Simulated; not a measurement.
# CaZnSi2O6 (C2/c): the host for defect calculations, part 4 of 4

Before any defect goes in: CaZnSi2O6 (C2/c) at rest, and how it screens a charge.

Plane-wave PAW DFT, PBEsol; relaxation of the host's cell and atoms; PAW set soft_1 (the session's first sound run).

So far. Step 3 (Dielectric tensors of the host): The principal values of the electronic dielectric tensor are 3.24, 3.29 and 3.39. The principal values of the static dielectric tensor are 8.80, 9.57 and 11.24.

### Step 7. Defect free supercell relaxed from displaced atoms

This step: plane-wave PAW DFT, PBEsol; relaxation of the defect-free supercell from random displacements, a test of the host's stability; PAW set soft_1.

pristine.rattled/input.yaml

```yaml
crystal:
  lattice:
    - [4.9118505836, -4.4640230355, 0.0099564922]
    - [4.9118505836, 4.4640230355, 0.0099564922]
    - [-2.9300546302, 0.0, 10.1041957012]
  atoms:
    - { symbol: Ca, position: [0.2989950433, 0.7010049567, 0.375] }
    - { symbol: Ca, position: [0.7010049567, 0.2989950433, 0.125] }
    - { symbol: Zn, position: [0.9056077211, 0.0943922789, 0.375] }
    - { symbol: Zn, position: [0.0943922789, 0.9056077211, 0.125] }
    - { symbol: Si, position: [0.1929925842, 0.379658229, 0.1151164434] }
    - { symbol: Si, position: [0.620341771, 0.8070074158, 0.1348835566] }
    - { symbol: Si, position: [0.8070074158, 0.620341771, 0.3848835566] }
    - { symbol: Si, position: [0.379658229, 0.1929925842, 0.3651164434] }
    - { symbol: O, position: [0.331884177, 0.3703575571, 0.4976873006] }
    - { symbol: O, position: [0.6296424429, 0.668115823, 0.2523126994] }
    - { symbol: O, position: [0.668115823, 0.6296424429, 0.0023126994] }
    - { symbol: O, position: [0.3703575571, 0.331884177, 0.2476873006] }
    - { symbol: O, position: [0.1098983974, 0.6113922776, 0.1626112502] }
    - { symbol: O, position: [0.3886077224, 0.8901016026, 0.0873887498] }
    - { symbol: O, position: [0.8901016026, 0.3886077224, 0.3373887498] }
    - { symbol: O, position: [0.6113922776, 0.1098983974, 0.4126112502] }
    - { symbol: O, position: [0.2049059436, 0.0258128526, 0.3218595288] }
    - { symbol: O, position: [0.9741871474, 0.7950940564, 0.4281404712] }
    - { symbol: O, position: [0.7950940564, 0.9741871474, 0.1781404712] }
    - { symbol: O, position: [0.0258128526, 0.2049059436, 0.0718595288] }
    - { symbol: Ca, position: [0.2989950433, 0.7010049567, 0.875] }
    - { symbol: Ca, position: [0.7010049567, 0.2989950433, 0.625] }
    - { symbol: Zn, position: [0.9056077211, 0.0943922789, 0.875] }
    - { symbol: Zn, position: [0.0943922789, 0.9056077211, 0.625] }
    - { symbol: Si, position: [0.1929925842, 0.379658229, 0.6151164434] }
    - { symbol: Si, position: [0.620341771, 0.8070074158, 0.6348835566] }
    - { symbol: Si, position: [0.8070074158, 0.620341771, 0.8848835566] }
    - { symbol: Si, position: [0.379658229, 0.1929925842, 0.8651164434] }
    - { symbol: O, position: [0.331884177, 0.3703575571, 0.9976873006] }
    - { symbol: O, position: [0.6296424429, 0.668115823, 0.7523126994] }
    - { symbol: O, position: [0.668115823, 0.6296424429, 0.5023126994] }
    - { symbol: O, position: [0.3703575571, 0.331884177, 0.7476873006] }
    - { symbol: O, position: [0.1098983974, 0.6113922776, 0.6626112502] }
    - { symbol: O, position: [0.3886077224, 0.8901016026, 0.5873887498] }
    - { symbol: O, position: [0.8901016026, 0.3886077224, 0.8373887498] }
    - { symbol: O, position: [0.6113922776, 0.1098983974, 0.9126112502] }
    - { symbol: O, position: [0.2049059436, 0.0258128526, 0.8218595288] }
    - { symbol: O, position: [0.9741871474, 0.7950940564, 0.9281404712] }
    - { symbol: O, position: [0.7950940564, 0.9741871474, 0.6781404712] }
    - { symbol: O, position: [0.0258128526, 0.2049059436, 0.5718595288] }
basis:
  ecutwfc: 420
  xc_grid: 2
hamiltonian:
  xc: pbesol
  pseudopotentials: { kind: paw, paw: { folder: soft_1 }, xc_functional: pbe }
kpoints:
  mp_grid: { grid: [1, 1, 1], shift: [0.25, 0.25, 0.25] }
scf:
  occupations: { method: fermi_dirac, width: 0.01 }
  max_iter: 80
output:
  forces: true
relax:
  f_tol: 0.01
  max_steps: 120
  random_displacement: { amplitude: 0.08, seed: 574 }
checkpoint:
  write: "../pristine.rattled.run"
  compress: false
  write_wavefunctions: false
  write_every: 100000
```

On the command line:

```
$ dft run input.yaml --threads 4 --pin off --max-ram 15073MiB --backend cpu --events-out ev --progress --plain --runs-dir out
```

Numbers of over 12 decimals in the logs are rounded to 6 here.

Log:

```text
[...]
Crystal: 40 atoms, lattice volume = 443.362 Å³
Basis set: ecut = 420 eV, 8653 PW (Γ), exchange–correlation on 90×90×144 points (8 copies of the dense FFT grid, shifted against one another)
Bands: 172, of which v1, the nominal top of the filled ones, is band 132 counted from 1 (131 counted from 0)
Symmetry: 1 space group operations
k-points: 1
[...]
SCF iter   1: F=—  HF=-38793.414523 eV  |F-HF|=—  |Δ(HF+E_count)|=         —  Δρ=1.03e-1  dr2=5.34e1  ethr=3.10e-3  ⟨swp⟩=8.0  Hψ=860  notcnv=0  defer=14
[...]
SCF iter  11: F=-38774.997045 eV  HF=-38774.997046 eV  |F-HF|=4.66e-7  |Δ(HF+E_count)|=   4.22e-7  Δρ=1.93e-5  dr2=9.40e-7  ethr=9.47e-10  ⟨swp⟩=4.0  Hψ=528  notcnv=0
SCF 1 converged in 11 iterations: F = -38774.997045 eV  dr2 = 9.40e-7
[...]
relax step   1: F+E_penalty+E_count = -38774.99704535 eV  Δ(F+E_penalty+E_count) = +0.000e0 eV  max|allowed force component| = 4.965e0 eV/Å  Δτ_max = 0.0000 Å  (11 SCF iters, dr2 threshold 2.50e-6 eV, accepted)
[...]
relax step   2: F+E_penalty+E_count = -38776.37604513 eV  Δ(F+E_penalty+E_count) = -1.379e0 eV  max|allowed force component| = 2.932e0 eV/Å  Δτ_max = 0.0988 Å  (7 SCF iters, dr2 threshold 1.00e-4 eV, accepted)
relax step   3: F+E_penalty+E_count = -38777.07481615 eV  Δ(F+E_penalty+E_count) = -6.988e-1 eV  max|allowed force component| = 1.475e-1 eV/Å  Δτ_max = 0.0880 Å  (7 SCF iters, dr2 threshold 1.00e-4 eV, accepted)
relax step   4: F+E_penalty+E_count = -38777.09110003 eV  Δ(F+E_penalty+E_count) = -1.628e-2 eV  max|allowed force component| = 2.983e-2 eV/Å  Δτ_max = 0.0341 Å  (7 SCF iters, dr2 threshold 1.36e-6 eV, accepted)
SCF iter   1: F=—  HF=-38777.091735 eV  |F-HF|=—  |Δ(HF+E_count)|=         —  Δρ=4.71e-4  dr2=7.14e-4  ethr=3.95e-6  ⟨swp⟩=5.0  Hψ=395  notcnv=0  defer=35
[...]
SCF iter   6: F=-38777.091522 eV  HF=-38777.091522 eV  |F-HF|=1.14e-7  |Δ(HF+E_count)|=   2.67e-8  Δρ=5.84e-6  dr2=9.24e-8  ethr=3.79e-11  ⟨swp⟩=5.0  Hψ=551  notcnv=0
SCF 5 converged in 6 iterations: F = -38777.091522 eV  dr2 = 9.24e-8
relax step   5: F+E_penalty+E_count = -38777.09152191 eV  Δ(F+E_penalty+E_count) = -4.219e-4 eV  max|allowed force component| = 6.501e-3 eV/Å  Δτ_max = 0.0054 Å  (6 SCF iters, accepted)
SCF converged after 6 iterations
Free energy (F): -38777.091522 eV
[...]
Internal energy: -38777.091522 eV  (E = F + TS)
E sigma→0 (E₀):  -38777.091522 eV
Fermi energy:    9.204730 eV
[...]
--- Forces (eV/Å), atoms counted from 1 ---
  atom   1  Ca    -0.00109871    -0.00237906    -0.00173477
  atom   2  Ca    -0.00000647     0.00281124     0.00315034
  atom   3  Zn     0.00082722     0.00164353    -0.00127186
  atom   4  Zn     0.00005302    -0.00107046     0.00080511
  atom   5  Si     0.00121519    -0.00401144     0.00201326
  atom   6  Si    -0.00090930    -0.00262617    -0.00144810
  atom   7  Si    -0.00296919     0.00331890    -0.00650049
  atom   8  Si     0.00001129     0.00485231    -0.00205282
  atom   9  O      0.00023190    -0.00224619     0.00091776
  atom  10  O      0.00108997    -0.00295560     0.00159364
  atom  11  O     -0.00051141     0.00125210    -0.00018146
  atom  12  O     -0.00055238     0.00117155    -0.00063051
  atom  13  O     -0.00327640     0.00193661     0.00407416
  atom  14  O      0.00293344     0.00234714    -0.00327037
  atom  15  O      0.00244069    -0.00142557    -0.00278266
  atom  16  O     -0.00226855    -0.00233888     0.00548073
  atom  17  O     -0.00115902     0.00043107     0.00236805
  atom  18  O      0.00264715    -0.00202487    -0.00010306
  atom  19  O      0.00134559     0.00172316    -0.00073747
  atom  20  O     -0.00149970    -0.00031551     0.00040479
  atom  21  Ca    -0.00033180    -0.00195495     0.00197986
  atom  22  Ca    -0.00009692     0.00235257    -0.00043795
  atom  23  Zn     0.00034625     0.00113951     0.00055623
  atom  24  Zn     0.00111001     0.00024363     0.00061858
  atom  25  Si     0.00070581    -0.00476696     0.00307700
  atom  26  Si    -0.00204589    -0.00395251    -0.00194110
  atom  27  Si    -0.00019695     0.00273720     0.00221874
  atom  28  Si     0.00064727     0.00342228     0.00568029
  atom  29  O      0.00113161    -0.00342315    -0.00314527
  atom  30  O     -0.00021904    -0.00121420    -0.00148368
  atom  31  O     -0.00096536     0.00322221     0.00324324
  atom  32  O      0.00169928     0.00216713    -0.00255226
  atom  33  O     -0.00144208     0.00121040     0.00269688
  atom  34  O      0.00174360     0.00129243    -0.00173573
  atom  35  O      0.00239978    -0.00043018    -0.00600112
  atom  36  O     -0.00335684    -0.00082576     0.00034413
  atom  37  O     -0.00183781    -0.00107010    -0.00041009
  atom  38  O      0.00208770    -0.00002320    -0.00327933
  atom  39  O      0.00223525     0.00044110    -0.00199762
  atom  40  O     -0.00219557    -0.00070519     0.00251200
  max |Σ_I F_I| component: 4.39e-5 eV/Å
--- Relaxed structure (5 steps of the walk, 5 accepted, 0 SCFs on fresh bases) ---
  F+E_penalty+E_count = -38777.09152191 eV   max|allowed force component| = 6.501e-3 eV/Å
  atoms:
    - { symbol: Ca, position: [0.298130, 0.701838, 0.373962] }
    - { symbol: Ca, position: [0.700270, 0.299560, 0.123941] }
    - { symbol: Zn, position: [0.904928, 0.094941, 0.373956] }
    - { symbol: Zn, position: [0.093466, 0.906430, 0.123961] }
    - { symbol: Si, position: [0.191956, 0.380177, 0.114429] }
    - { symbol: Si, position: [0.619726, 0.807872, 0.133518] }
    - { symbol: Si, position: [0.806419, 0.621222, 0.383525] }
    - { symbol: Si, position: [0.378663, 0.193511, 0.364430] }
    - { symbol: O, position: [0.332151, 0.369852, 0.497683] }
    - { symbol: O, position: [0.630025, 0.667710, 0.250268] }
    - { symbol: O, position: [0.666209, 0.631524, 0.000258] }
    - { symbol: O, position: [0.368310, 0.333712, 0.247694] }
    - { symbol: O, position: [0.108646, 0.612108, 0.160861] }
    - { symbol: O, position: [0.387807, 0.891207, 0.087057] }
    - { symbol: O, position: [0.889761, 0.389307, 0.337060] }
    - { symbol: O, position: [0.610583, 0.110171, 0.410851] }
    - { symbol: O, position: [0.203945, 0.026326, 0.321091] }
    - { symbol: O, position: [0.973542, 0.795987, 0.426832] }
    - { symbol: O, position: [0.794477, 0.975019, 0.176830] }
    - { symbol: O, position: [0.024802, 0.205432, 0.071119] }
    - { symbol: Ca, position: [0.298083, 0.701773, 0.873952] }
    - { symbol: Ca, position: [0.700307, 0.299558, 0.623983] }
    - { symbol: Zn, position: [0.904928, 0.094913, 0.873983] }
    - { symbol: Zn, position: [0.093453, 0.906386, 0.623957] }
    - { symbol: Si, position: [0.191937, 0.380165, 0.614403] }
    - { symbol: Si, position: [0.619732, 0.807881, 0.633521] }
    - { symbol: Si, position: [0.806399, 0.621190, 0.883518] }
    - { symbol: Si, position: [0.378633, 0.193477, 0.864413] }
    - { symbol: O, position: [0.332139, 0.369812, 0.997688] }
    - { symbol: O, position: [0.630057, 0.667687, 0.750263] }
    - { symbol: O, position: [0.666230, 0.631540, 0.500256] }
    - { symbol: O, position: [0.368265, 0.333672, 0.747682] }
    - { symbol: O, position: [0.108568, 0.612072, 0.660864] }
    - { symbol: O, position: [0.387816, 0.891239, 0.587064] }
    - { symbol: O, position: [0.889771, 0.389272, 0.837108] }
    - { symbol: O, position: [0.610567, 0.110165, 0.910878] }
    - { symbol: O, position: [0.203908, 0.026306, 0.821101] }
    - { symbol: O, position: [0.973551, 0.795938, 0.926853] }
    - { symbol: O, position: [0.794465, 0.975040, 0.676858] }
    - { symbol: O, position: [0.024791, 0.205421, 0.571072] }
```

Wall time 16 s (4 threads of Arm Neoverse V2, shared host); peak memory 0.74 GiB; 57 s of CPU time.

The steps of the relaxation:

| step | energy less that of the first step (eV) | largest force component (eV/Å) |
| --- | --- | --- |
| 1 | 0.0000 | 4.9647 |
| 2 | -1.3790 | 2.9317 |
| 3 | -2.0778 | 0.1475 |
| 4 | -2.0941 | 0.0298 |
| 5 | -2.0945 | 0.0065 |

The atoms that moved most (Å, from the sites as typed, ahead of the random displacement, the mean shift of all atoms taken out):

| atom | dx | dy | dz | length |
| --- | --- | --- | --- | --- |
| O32 | -0.004 | 0.011 | 0.010 | 0.015 |
| O12 | -0.003 | 0.011 | 0.010 | 0.015 |
| O29 | -0.004 | -0.010 | 0.010 | 0.015 |
| O30 | 0.004 | -0.010 | -0.010 | 0.015 |
| O31 | 0.004 | 0.010 | -0.010 | 0.015 |
| O11 | 0.004 | 0.010 | -0.010 | 0.015 |
| O9 | -0.004 | -0.010 | 0.010 | 0.015 |
| O10 | 0.003 | -0.010 | -0.010 | 0.015 |

The relaxed structure:

```xyz
40
Lattice="4.9119 -4.4640 0.0100 4.9119 4.4640 0.0100 -2.9301 0.0000 10.1042" Properties=species:S:1:pos:R:3 pbc="T T T"
Ca    3.8160    1.8022    3.7885
Ca    4.5479   -1.7888    1.2623
Zn    3.8155   -3.6158    3.7885
Zn    4.5481    3.6291    1.2625
Si    2.4749    0.8402    1.1619
Si    6.6209    0.8399    1.3633
Si    5.8886   -0.8267    3.8894
Si    1.7426   -0.8265    3.6880
O     1.9899    0.1683    5.0357
O     5.6410    0.1682    2.5417
O     6.3735   -0.1548    0.0155
O     2.7225   -0.1544    2.5097
O     3.0689    2.2475    1.6325
O     6.0272    2.2472    0.8924
O     5.2950   -2.2340    3.4185
O     2.3364   -2.2339    4.1585
O     0.1902   -0.7929    3.2467
O     7.4410   -0.7926    4.3304
O     8.1734    0.8059    1.8043
O     0.9225    0.8063    0.7209
Ca    2.3504    1.8021    8.8405
Ca    3.0829   -1.7890    6.3148
Zn    2.3503   -3.6159    8.8409
Zn    3.0828    3.6290    6.3145
Si    1.0098    0.8403    6.2137
Si    5.1560    0.8399    6.4154
Si    4.4234   -0.8268    8.9415
Si    0.2773   -0.8265    8.7399
O     0.5246    0.1682   10.0878
O     4.1760    0.1680    7.5937
O     4.9087   -0.1549    5.0676
O     1.2571   -0.1544    7.5617
O     1.6033    2.2477    6.6847
O     4.5624    2.2473    5.9445
O     3.8297   -2.2342    8.4710
O     0.8712   -2.2338    9.2109
O    -1.2751   -0.7928    8.2989
O     5.9757   -0.7929    9.3827
O     6.7083    0.8061    6.8567
O    -0.5425    0.8063    5.7725
```

The relaxation ends 52 meV an atom lower than the displaced start, with a largest force component of 0.0065 eV/Å.

### Step 8. What came out

```
primitive cell vectors, lengths                                      : 6.637, 6.637, 5.260 Å
electronic dielectric constant                                       : principal values (3.24, 3.29, 3.39)
static dielectric constant                                           : principal values (8.80, 9.57, 11.24)
gap on the k-mesh of the response run (PBEsol)                       : 4.16 eV
supercell relaxed in its symmetry less the displaced and relaxed one : 0.000 eV
energy an atom at one point at (¼, ¼, ¼) less that on the dense mesh : 0.002 eV
```

In words: Step 6: First to last step the energy falls by 0.002 eV; the largest move, 0.016 Å, is that of O32 and 7 other atoms alike. Step 7: The energy fell by 2.094 eV from the randomly displaced start; against the sites as typed, O32 ends farthest off, by 0.02 Å, once the mean shift is taken out. The displaced cell ends within 0.01 eV of the symmetric one relaxed in its symmetry, so no lower structure shows in this supercell. The k-mesh can miss the band edges, so this gap is an upper bound at this level. All at zero temperature.

[Logs are printed without paths, hosts, clocks, repeated set-up lines and the standing remarks that a program may print on its own settings, such as how far it seeks lower states.]

[Hosts, paths, dates, database ids (printed as entryN), source tags and the programs' standing remarks are cut or masked in the printed files.]

[Runs of the host that timed out are not shown.]

[For some hosts the program warned that the k-mesh of the response run may be too coarse for force constants and the static dielectric constant; such warnings are not always shown.]
